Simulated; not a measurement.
# The antisite S_Zn in ZnS (F-43m) at charge 0, part 2 of 2

One charge state (0) of a antisite in ZnS (F-43m), run in a cell of 54 host atoms with 1 Zn taken out and 1 S put in.

Plane-wave PAW DFT, r2SCAN; relaxation and single points of a defect supercell.

So far: Starting point; Geometry, r2SCAN.

## (3) Levels and charges at this geometry

Level of this step: plane-wave PAW DFT, r2SCAN; single point of a neutral defect supercell on the structure relaxed with r2SCAN; PAW set soft_1.

The relaxed structure is kept and the sampling changed to a 2×2×2 shifted mesh. This run also reports how far each state near the gap is spread.

The sampling is now a 2×2×2 shifted mesh.

The input, q0.point/input.yaml:

```yaml
crystal:
  checkpoint: "../q0.relax.run"
  host: checkpoint
basis:
  ecutwfc: 500
  xc_grid: 2
hamiltonian:
  xc: r2scan
  pseudopotentials: { kind: paw, paw: { folder: soft_1 } }
kpoints:
  mp_grid: { grid: [2, 2, 2], shift: [0.5, 0.5, 0.5] }
scf:
  occupations: { method: fermi_dirac, width: 0.01 }
  max_iter: 100
output:
  forces: true
  eigenvalues: true
  charged_corrections:
    epsilon: 6.09
    static_epsilon: 9.21
    defect_position: [0.666667, 0.333333, 0.666667]
  eigenstates: { localisation: true }
  populations: true
  band_densities: [{ bands: [v1, v1] }, { bands: [c1, c1] }]
  write_density: true
  write_potential: true
  volumetric_format: npy
checkpoint:
  read: "../q0.relax.run"
  write: "../q0.point.run"
  compress: false
  write_wavefunctions: false
  write_every: 100000
```

Started as:

```sh
> dft run input.yaml --threads 4 --pin off --max-ram 15073MiB --backend cpu --events-out ev --progress --plain --runs-dir out
```

Numbers of over 12 decimals in the logs are rounded to 6 here.

Log:

```text
[...]
crystal.checkpoint: the structure is that of <dir>, a `relax` run, at its step 19: its result, under r2scan at a charge of 0 e; 54 atoms read, 0 with a starting moment; crystal.structure_sha256 for this input is
[...]
Crystal: 54 atoms, lattice volume = 1057.178 Å³
Basis set: ecut = 500 eV, 26813 PW (Γ), exchange–correlation on 180×180×180 points (8 copies of the dense FFT grid, shifted against one another)
Bands: 294, of which v1, the nominal top of the filled ones, is band 240 counted from 1 (239 counted from 0)
Symmetry: 1 space group operations
[...]
k-points: 4 of 8 (time reversal used)
[...]
Stability of the state it starts from, as read at its close in the unpolarized treatment: not read negative (Ritz values of 1 − χ₀K, real part plus size of imaginary part, from 1.0 to 1.5, by its mixing steps under no symmetry)
[...]
SCF iter   8: F=-111878.755157 eV  HF=-111878.755157 eV  |F-HF|=7.59e-8  |Δ(HF+E_count)|=   1.40e-7  Δρ=2.74e-6  dr2=5.73e-8  dr2_τ=1.42e-9  ethr=2.08e-11  ⟨swp⟩=17.0  Hψ=11820  notcnv=0
SCF 1 converged in 8 iterations: F = -111878.755157 eV  dr2 = 5.73e-8
[...]
SCF converged after 8 iterations
Free energy (F): -111878.755157 eV
[...]
Internal energy: -111878.755157 eV  (E = F + TS)
E sigma→0 (E₀):  -111878.755157 eV
Fermi energy:    6.985533 eV
[...]
--- Forces (eV/Å), atoms counted from 1 ---
  atom   1  Zn     0.03129762     0.02320090     0.03038853
  atom   2  S     -0.05430240    -0.04297512    -0.05435847
  [... 19 atoms left out ...]
  atom  22  S     -0.16162537    -0.27808672    -0.16153171
  [... 1 atom left out ...]
  atom  24  S     -0.06471332     0.17256781     0.20353125
  [... 3 atoms left out ...]
  atom  28  S      0.01806974     0.01370204     0.01866009
  atom  29  Zn    -0.01496706     0.05239719     0.05746869
  [... 5 atoms left out ...]
  atom  35  Zn     0.02521331     0.02388294     0.00022847
  [... 4 atoms left out ...]
  atom  40  S      0.20128109     0.16888125    -0.06228439
  [... 4 atoms left out ...]
  atom  45  Zn     0.05605864     0.05069018    -0.01678330
  [... 1 atom left out ...]
  atom  47  S      0.01316458     0.00678273     0.01283566
  [... 3 atoms left out ...]
  atom  51  Zn    -0.00003280     0.02280489     0.02609518
  [... 1 atom left out ...]
  atom  53  Zn     0.02060471     0.01805943     0.02051568
  [... 1 atom left out ...]
  max |Σ_I F_I| component: 5.70e-4 eV/Å
--- Band table (eV) ---
[...]
[... further k-points left out ...]
--- Löwdin populations: 54 sites ---
  site symbol       q [e]
     0     Zn     10.6751
     1      S      7.1231
  [... 19 atoms left out ...]
    21      S      6.6304
  [... 1 atom left out ...]
    23      S      6.8352
  [... 3 atoms left out ...]
    27      S      7.1338
    28     Zn     10.6800
  [... 5 atoms left out ...]
    34     Zn     10.6741
  [... 4 atoms left out ...]
    39      S      6.8354
  [... 4 atoms left out ...]
    44     Zn     10.6800
  [... 1 atom left out ...]
    46      S      5.9292
  [... 3 atoms left out ...]
    50     Zn     10.6741
  [... 1 atom left out ...]
    52     Zn     10.6770
  [... 1 atom left out ...]
  spilling = 0.010597 (of n_electrons = 480.000000)
--- Band densities, each state counted as filled ---
  window                                       electrons  max residual (eV)  cut levels
  bands: [v1, v1]                               2.000000             2.2e-9           0
  bands: [c1, c1]                               2.000000             1.4e-4           0
```

Elapsed: 2.8 min, on 4 threads of Arm Neoverse V2, shared host; peak memory 7 GiB.

Under r2SCAN at a 2×2×2 shifted mesh the largest force component on this structure is 0.28 eV/Å, so it isn't at rest in these settings.

States next to the filling edge at the first k-point, on the run's own zero (eigenstates.tsv). The participation number counts the atoms that a state is spread over, of 54; bands count from 0.

```tsv
spin	band	energy (eV)	occupation	participation	largest share on	share
both	234	5.064	2.00	32.4	S28	0.09
both	235	5.070	2.00	31.7	S24	0.06
both	236	5.342	2.00	14.4	S24	0.16
both	237	5.480	2.00	35.0	S28	0.06
both	238	5.603	2.00	20.5	S24	0.10
both	239	5.883	2.00	4.6	S28	0.35
both	240	8.024	0.00	5.0	S47	0.35
both	241	8.082	0.00	4.7	S47	0.37
both	242	8.786	0.00	51.0	S22	0.03
both	243	9.454	0.00	43.0	Zn29	0.04
both	244	9.655	0.00	38.1	Zn21	0.07
```

Under r2SCAN at the first k-point of a 2×2×2 shifted mesh, the highest filled state is spread over 5 of 54 atoms, and the lowest empty one, 2.14 eV above it, is spread over 5 of 54 atoms.

Valence electrons by atom (Löwdin), nearest atoms first, with the excess over far atoms of the same element, which can also hold differences between inequivalent host sites (the log counts sites from 0):

```tsv
atom	distance from the centre (Å)	electrons	excess
S47	0.80	5.929	-1.202
S22	2.24	6.630	-0.501
S28	2.35	7.134	0.002
S40	2.60	6.835	-0.296
S24	2.60	6.835	-0.296
Zn53	3.76	10.677	0.002
Zn51	3.77	10.674	-0.001
Zn35	3.77	10.674	-0.001
```

Smooth density of the highest filled band in the bc plane at fractional x = 0.667, through the centre, with atoms of Zn and S within 0.45 Å of it.

Values in Å⁻³, 13 rows by 16 columns, each cell a mean:
```
0.01 0.00 0.00 0.00 0.00 0.00 0.00 0.00 0.00 0.00 0.00 0.00 0.00 0.00 0.00 0.00
0.00 0.00 0.01 0.01 0.00 0.00 0.00 0.00 0.00 0.00 0.00 0.00 0.00 0.00 0.00 0.00
0.00 0.01 0.04 0.02 0.01 0.01 0.00 0.00 0.00 0.00 0.00 0.00 0.00 0.00 0.00 0.00
0.00 0.00 0.04 0.05 0.14 0.15 0.01 0.00 0.00 0.00 0.01 0.00 0.00 0.00 0.00 0.01
0.01 0.00 0.01 0.01 0.08 0.17 0.02 0.03 0.03 0.00 0.03 0.01 0.00 0.00 0.00 0.01
0.00 0.00 0.01 0.00 0.00 0.01 0.00 0.03 0.10 0.02 0.01 0.00 0.00 0.01 0.00 0.00
0.00 0.00 0.00 0.00 0.00 0.00 0.00 0.01 0.02 0.01 0.01 0.01 0.00 0.00 0.00 0.00
0.00 0.00 0.00 0.00 0.00 0.00 0.00 0.00 0.00 0.00 0.01 0.00 0.00 0.00 0.00 0.00
0.00 0.00 0.00 0.00 0.00 0.00 0.00 0.00 0.00 0.00 0.03 0.02 0.00 0.00 0.00 0.00
0.00 0.00 0.00 0.00 0.00 0.00 0.00 0.00 0.00 0.00 0.00 0.00 0.00 0.01 0.00 0.00
0.00 0.00 0.00 0.00 0.00 0.00 0.00 0.00 0.00 0.00 0.00 0.00 0.00 0.00 0.00 0.00
0.00 0.00 0.00 0.00 0.00 0.00 0.00 0.00 0.00 0.00 0.00 0.00 0.00 0.00 0.00 0.00
0.01 0.00 0.00 0.00 0.00 0.00 0.00 0.00 0.00 0.00 0.00 0.00 0.00 0.00 0.00 0.01
```
Columns run along b (11.4 Å), rows up along c (11.4 Å). Atoms in or near the plane, at fractional coordinates: Zn at (0.99, 0.01), Zn at (0.00, 0.33), Zn at (0.99, 0.67), Zn at (0.34, 0.00), Zn at (0.34, 0.33), S at (0.25, 0.70), Zn at (0.66, 0.00), Zn at (0.67, 0.34), Zn at (0.67, 0.66).

Smooth density of the lowest empty band in the bc plane at fractional x = 0.667, through the centre, with atoms of Zn and S within 0.45 Å of it.

Ten steps, logarithmic in the rise over the least value, from '_' (0.00 Å⁻³) to '@' (0.28 Å⁻³), each cell a mean:
```
..____..............----..______________________________________
______..--======::..__..________________________________________
________..--++++++--..__________________________________________
______..::::::--==--::..________________________________________
____..::==**##**==::....________________________________________
______::==##@@@@@@**--__________________________________________
________::++%%@@@@%%++::________________________________________
__________..--++++++--..______________________________________..
____________::--++++==--..______________________________________
__________..::--==++++==::..____________________________________
________..::::::------::::..____________________________________
________..::--==--::....________________________________________
________..::--====--::__________________________________________
________....::--====--::..______________________________________
__________..::----::::::::..____________________________________
____________..::::::====....____________________________________
______________......::::________________________________________
____________....________________________________________________
____________..::....____________________________________________
______________..::..____________________________________________
________________________________________________________________
______............______________________________________________
________..::::::....::..________________________________________
..________..::::..::==--______________________________________::
```
Columns run along b (11.4 Å), rows up along c (11.4 Å). Atoms in or near the plane, at fractional coordinates: Zn at (0.99, 0.01), Zn at (0.00, 0.33), Zn at (0.99, 0.67), Zn at (0.34, 0.00), Zn at (0.34, 0.33), S at (0.25, 0.70), Zn at (0.66, 0.00), Zn at (0.67, 0.34), Zn at (0.67, 0.66).

Electrostatic potential energy in the bc plane at fractional x = 0.667, through the centre, with atoms of Zn and S within 0.45 Å of it. With pseudopotentials it is smooth inside the atoms' cores, unlike the true potential.

Ten even steps from '_' (-58 eV) to '@' (11 eV), each cell a mean:
```
__..++%%@@@@@@@@%%++..__::**@@@@@@@@@@##--____--##@@@@@@@@%%**::
**++##%%@@@@%%%%@@%%##++++##@@@@%%##%%%%%%**==++%%@@%%####%%%%##
@@@@@@@@@@@@%%%%@@@@@@@@@@@@@@@@%%####%%@@@@@@@@@@@@@@%%**##%%@@
@@@@@@@@@@@@@@@@@@@@@@@@@@@@@@@@@@%%%%%%@@@@@@@@@@@@@@@@%%%%%%@@
@@@@@@@@@@@@%%%%%%@@@@@@@@@@@@@@@@@@@@@@@@@@@@@@@@@@@@@@@@@@@@@@
%%@@@@@@@@%%++====##@@@@@@@@@@@@@@@@@@%%%%%%@@@@@@@@@@@@@@%%####
==##@@@@@@%%++------**@@@@@@@@@@@@@@%%++--==##@@@@@@@@@@%%++::..
__--##@@@@@@%%++----++%%@@@@@@@@@@@@%%==____..**@@@@@@@@@@**::__
__::**%%@@%%%%####**##%%@@@@@@@@@@@@@@##--____--##@@@@@@@@%%**::
**++##@@@@##****##%%@@@@@@@@@@@@%%##%%%%%%++==++##@@%%####%%%%##
@@@@@@@@@@%%**++**%%@@@@@@@@@@@@%%##**%%@@@@%%%%@@@@@@%%**##%%@@
@@@@@@@@@@@@%%####%%@@@@@@@@@@@@@@%%%%%%@@@@@@@@@@@@@@@@%%##%%@@
@@@@@@@@@@@@@@@@@@@@@@@@@@@@@@@@@@@@@@@@@@@@@@@@@@@@@@@@@@@@@@@@
%%@@@@@@@@@@@@@@%%%%%%@@@@@@@@@@@@@@%%####%%@@@@@@@@@@@@@@%%####
--##@@@@@@@@@@@@##==::==##@@@@@@@@@@%%==::::++%%@@@@@@@@@@##--::
__::**@@@@@@@@@@##::____--##@@@@@@@@%%++..____==%%@@@@@@@@##--__
__..==%%@@@@@@@@%%**..__..++%%@@@@@@@@%%==..__--##@@@@@@@@@@**::
++++**%%@@%%####%%%%##++==**%%@@%%##%%%%%%##****%%@@%%####%%%%%%
@@@@@@@@@@@@##**##%%@@@@%%%%@@@@%%##**##@@@@@@@@@@@@@@%%**##%%@@
@@@@@@@@@@@@@@%%%%%%@@@@@@@@@@@@@@%%%%%%@@@@@@@@@@@@@@@@%%%%%%@@
@@@@@@@@@@@@@@@@@@@@@@@@@@@@@@@@@@@@@@@@@@@@@@@@@@@@@@@@@@@@@@@@
%%@@@@@@@@@@@@@@%%##%%@@@@@@@@@@@@@@%%%%##%%@@@@@@@@@@@@@@%%####
==##@@@@@@@@@@%%++--::++%%@@@@@@@@@@##==::--**%%@@@@@@@@@@**::..
__--##@@@@@@@@@@**..____==%%@@@@@@@@%%==____..++@@@@@@@@@@**::__
```
Columns run along b (11.4 Å; values clipped at the 3rd and 97th percentile), rows up along c (11.4 Å). Atoms in or near the plane, at fractional coordinates: Zn at (0.99, 0.01), Zn at (0.00, 0.33), Zn at (0.99, 0.67), Zn at (0.34, 0.00), Zn at (0.34, 0.33), S at (0.25, 0.70), Zn at (0.66, 0.00), Zn at (0.67, 0.34), Zn at (0.67, 0.66).

From the caveats of place-levels on the r2SCAN run of this state at a 2×2×2 shifted mesh, each cut to its opening words:

- charge 0: the far atoms show a dipole or second moment of the defect's charge, for which the correction takes or leaves out 0.059 eV: further moments aren't read, and [...]
- charge 0: its sublattices stand up to 0.0093 Å off the host's, which by the two runs' forces adds about +0.01 eV to its energy against the host's, and moves the band [...]

## (4) What came out

```json
{
 "charge": "0",
 "total moment": "none, the run has no spin polarisation",
 "energy gained in the first finished relaxation of this state as set up": "2.88 eV, from the randomly displaced start",
 "largest displacement from the ideal sites": "0.79 Å",
 "neighbours of S47": "S 2.17, S 2.41, S 2.41, S 3.15, Zn 3.24, Zn 3.24 Å",
 "move of S47 off its site": "0.79 Å",
 "highest filled state at the first k-point": "spread over 5 of 54 atoms",
 "lowest empty state at the first k-point": "2.14 eV above it, spread over 5 of 54 atoms"
}
```

**Reading.** At charge 0 the cell relaxes by 2.88 eV from its start (a figure that depends in part on that start) in its first finished relaxation; after the last one (r2SCAN) atoms stand up to 0.79 Å from the ideal sites; at the first k-point the highest filled state is spread over 5 of 54 atoms and the lowest empty one lies 2.14 eV above it. place-levels (r2SCAN) holds charge 0 at 0 μB, and puts (+1/0) at 0.38 eV and (0/−1) at 1.49 eV above the valence top, with a gap of 2.70 eV. The energy fell by 2.878 eV from the randomly displaced start; against the sites as typed, S47 ends farthest off, by 0.79 Å, once the mean shift is taken out. S47 ends 0.80 Å from where it was put, so the defect's name tells the start alone. What this leaves open: r2SCAN makes the gap too small and tends to spread out bound carriers; force components of up to 0.28 eV/Å remain in a run at the final settings.

[Logs are printed without paths, hosts, clocks, repeated set-up lines and the standing remarks that a program may print on its own settings, such as how far it seeks lower states.]

[Hosts, paths, dates, database ids (printed as entryN), source tags and the programs' standing remarks are cut or masked in the printed files.]

[A defect's name tells the site on which it was built; relaxed atoms can leave that site.]

[For some hosts the program warned that the k-mesh of the response run may be too coarse for force constants and the static dielectric constant; such warnings are not shown here.]
